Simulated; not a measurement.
# Tuning the hybrid under G0W0: LiGeN (P6_3mc), part 2 of 2

Wanted: the sensitivity of G0W0 for LiGeN (P6_3mc) to the exact-exchange fraction.

G0W0 on a series of starts, plane waves, PAW. Known limits of the many-body steps: not at the basis limit; no spin-orbit coupling.

So far. Step 5 (Start PBE with 40 % screened exact exchange): Against the run with 6×6×2 mesh, 308 empty bands, screening to 150 eV, PAW set soft_1 files on PBE with 20 % screened exact exchange, the gap moves by +0.30 eV, while the start moved by +0.57 eV.

## (6) Start PBE with 50 % screened exact exchange

This step: G0W0 on PBE with a share 0.5 of screened exact exchange (omega 0.2078 1/A), plane waves, PAW; PAW set soft_1.

input.yaml

```yaml
crystal:
  lattice:
    - [3.0124085355, 0.0, 0.0]
    - [-1.5062042677, 2.6088223183, 0.0]
    - [0.0, 0.0, 9.419459]
  atoms:
    - { symbol: Li, position: [0.66666667, 0.33333333, 0.743392] }
    - { symbol: Li, position: [0.33333333, 0.66666667, 0.243392] }
    - { symbol: Ge, position: [0.0, 0.0, 0.498023] }
    - { symbol: Ge, position: [0.0, 0.0, 0.998023] }
    - { symbol: "N", position: [0.33333333, 0.66666667, 0.603223] }
    - { symbol: "N", position: [0.66666667, 0.33333333, 0.103223] }
kpoints:
  mp_grid: { grid: [6, 6, 2] }
hamiltonian:
  xc:
    exchange: pbe
    correlation: pbe
    exx: { coeff: 0.5, omega: 0.2078 }
  pseudopotentials: { kind: paw, paw: { folder: soft_1 } }
scf:
  occupations: { method: fixed }
gw:
  n_empty_bands: 308
  ecut_chi: 150.0
  qp_bands: [v2, c2]
  qp_kpoints: band_edges
  screening: { model: contour_deformation }
```

Command:

```console
$ dft run input.yaml --threads 2 --pin off --max-ram 92160MiB --backend cuda --events-out ev --progress --plain --runs-dir out --devices 1 --max-vram 13GiB
```

Numbers of over 12 decimals in the logs are rounded to 6 here.

The program printed:

```text
GPUs: using 1 of 1 available (devices: 1).
[...]
GPU FFT provider: cuFFT
GPU libraries: cuBLAS 13.8.2, cuFFT 12.4.0, cuSOLVER 12.3.4
Crystal: 6 atoms, lattice volume = 74.026 Å³
Basis set: ecut = 420 eV, 1399 PW (Γ)
Bands: 28, of which v1, the nominal top of the filled ones, is band 22 counted from 1 (21 counted from 0)
Symmetry: 12 space group operations
[...]
k-points: 14 of 72
[...]
1    23     11.8404    -9.6280    -4.1060   -13.6603  0.8196    11.7668    11.7667  root
     1    24     11.8404    -9.6280    -4.1060   -13.6603  0.8196    11.7668    11.7667  root
[...]
13    21      5.7651   -15.7618     1.1702   -14.5268  0.8107     5.7002     5.7003  root
    13    22      5.7651   -15.7618     1.1702   -14.5268  0.8107     5.7002     5.7003  root
    13    23     10.4776    -7.8185    -3.4705   -11.2984  0.8211    10.4870    10.4870  root
    13    24     10.4776    -7.8185    -3.4705   -11.2984  0.8211    10.4870    10.4870  root
[key lines of the parts left out:]
Free energy (F): -9772.567461 eV
Fermi energy:    6.469388 eV
```

The job ended after 48 s (1 × NVIDIA H100 80GB HBM3 (shared by 6 runs) with 2 threads of AMD EPYC 7R13 (Zen 3), shared host; peak memory 1.7 GiB).

This step gave:

| Item | Value |
| --- | --- |
| bands summed | 330 |
| RPA ε∞ on this mesh (eigenvalues) | 3.882, 5.430, 5.430 |
| plane waves in the screening matrix | 289 |
| G0W0 gap on the mesh | 2.896 eV |
| k of the valence top | 0.1667, 0.1667, 0 |
| k of the conduction bottom | 0, -0.5, 0 |
| starting gap on the mesh | 2.929 eV |
| least direct G0W0 gap on the computed points | 4.012 eV |

Against the run with 6×6×2 mesh, 308 empty bands, screening to 150 eV, PAW set soft_1 files on PBE with 40 % screened exact exchange, the gap moves by +0.15 eV, while the start moved by +0.28 eV.

## (7) Start PBE with 60 % screened exact exchange

This step: G0W0 on PBE with a share 0.6 of screened exact exchange (omega 0.2078 1/A), plane waves, PAW; PAW set soft_1.

input.yaml: that of step 6 with these lines changed.

```diff
@@ -18,3 +18,3 @@
     correlation: pbe
-    exx: { coeff: 0.5, omega: 0.2078 }
+    exx: { coeff: 0.6, omega: 0.2078 }
   pseudopotentials: { kind: paw, paw: { folder: soft_1 } }
```

The program printed:

```text
GPUs: using 1 of 1 available (devices: 1).
[...]
GPU FFT provider: cuFFT
GPU libraries: cuBLAS 13.8.2, cuFFT 12.4.0, cuSOLVER 12.3.4
Crystal: 6 atoms, lattice volume = 74.026 Å³
Basis set: ecut = 420 eV, 1399 PW (Γ)
Bands: 28, of which v1, the nominal top of the filled ones, is band 22 counted from 1 (21 counted from 0)
Symmetry: 12 space group operations
[...]
k-points: 14 of 72
[...]
1    23     12.0731    -9.4927    -4.0469   -13.3402  0.8273    11.8739    11.8736  root
     1    24     12.0731    -9.4927    -4.0469   -13.3402  0.8273    11.8739    11.8736  root
[...]
13    21      5.5449   -15.7400     1.1220   -14.7011  0.8194     5.6279     5.6280  root
    13    22      5.5449   -15.7400     1.1220   -14.7011  0.8194     5.6279     5.6280  root
    13    23     10.5768    -7.6772    -3.4296   -11.0743  0.8290    10.5443    10.5443  root
    13    24     10.5768    -7.6772    -3.4296   -11.0743  0.8290    10.5443    10.5443  root
[key lines of the parts left out:]
Free energy (F): -9773.417606 eV
Fermi energy:    6.261374 eV
```

Wall time 48 s (1 × NVIDIA H100 80GB HBM3 (shared by 6 runs) with 2 threads); peak memory 1.7 GiB.

Numbers from this step:

| Property | Result |
| --- | --- |
| bands summed | 330 |
| RPA ε∞ on this mesh (eigenvalues) | 3.658, 5.058, 5.058 |
| plane waves in the screening matrix | 289 |
| G0W0 gap on the mesh | 3.040 eV |
| k of the valence top | 0.1667, 0.1667, 0 |
| k of the conduction bottom | 0, -0.5, 0 |
| starting gap on the mesh | 3.223 eV |
| least direct G0W0 gap on the computed points | 4.147 eV |

Against the run with 6×6×2 mesh, 308 empty bands, screening to 150 eV, PAW set soft_1 files on PBE with 50 % screened exact exchange, the gap moves by +0.14 eV, while the start moved by +0.29 eV.

## (8) The series

All with 6×6×2 mesh, 308 empty bands, screening to 150 eV, PAW set soft_1 files. The hybrids mix exact exchange into PBE, at short range alone; the row at zero is PBE. Times are wall times on 1 × NVIDIA H100 80GB HBM3 (shared by 6 runs) with 2 threads of AMD EPYC 7R13 (Zen 3), shared host, good to a factor of about two.

```
exact-exchange fraction  starting gap (eV)  G0W0 gap (eV)  shift (eV)  mean RPA ε∞  time
                      0               1.47           2.14       +0.67         7.62  18 s
                   0.15               1.92           2.37       +0.46         6.54  35 s
                    0.2               2.07           2.45       +0.38         6.25  48 s
                    0.4               2.65           2.75       +0.10         5.29  64 s
                    0.5               2.93           2.90       −0.03         4.91  48 s
                    0.6               3.22           3.04       −0.18         4.59  48 s
```

How the two edges are built up, in eV (the quasiparticle level is the starting level plus Σx plus Σc less Vxc):

```
                                  run               edge  start      Σx     Σc     Vxc     Z    QP
                                  PBE        valence top   7.58  -18.33   2.09  -15.73  0.74  7.07
                                  PBE  conduction bottom   9.04   -9.63  -3.25  -13.04  0.77  9.21
PBE with 60 % screened exact exchange        valence top   6.05  -18.05   1.71  -16.76  0.81  6.47
PBE with 60 % screened exact exchange  conduction bottom   9.48   -8.30  -3.21  -11.54  0.83  9.51
```

For a hybrid start, Vxc holds its share of exact exchange. Where G0W0 reorders the edges (PBE with 60 % screened exact exchange), the two states listed lie further apart at the start than the starting gap.

## (9) Outcome

```yaml
pbe: start 1.47 eV, G0W0 2.14 eV
pbe_with_15_screened_exact_exchange: start 1.92 eV, G0W0 2.37 eV
pbe_with_20_screened_exact_exchange: start 2.07 eV, G0W0 2.45 eV
pbe_with_40_screened_exact_exchange: start 2.65 eV, G0W0 2.75 eV
pbe_with_50_screened_exact_exchange: start 2.93 eV, G0W0 2.90 eV
pbe_with_60_screened_exact_exchange: start 3.22 eV, G0W0 3.04 eV
known_limits: not at the basis limit; no spin-orbit coupling
```

**Reading.** From 0 to 0.6 the starting gap changes by +1.76 eV and the G0W0 gap by +0.90 eV, while the mean ε∞ goes from 7.62 to 4.59. At 0.5 the correction is only −0.03 eV: that start nearly reproduces itself. Bands and cutoff are finite, so the gap is not at the basis limit. The miss can reach some tenths of an eV and take either sign; the mesh is an error of its own. The many-body steps are scalar-relativistic: spin-orbit coupling is not in them.

[Paths, hosts, dates, memory and timing lines, banners, echoed tables and standing remarks are left out of the program output.]

[Logs are printed without paths, hosts, clocks, repeated set-up lines and the standing remarks that a program may print on its own settings, such as how far it seeks lower states.]

[Runs of the session that timed out or met a known fault of the program may be left out.]

[Cells called generated may have been cut or substituted from an entry of the Crystallography Open Database or the Materials Project.]

[Hosts, paths, dates, database ids (printed as entryN), source tags and the programs' standing remarks are cut or masked in the printed files.]
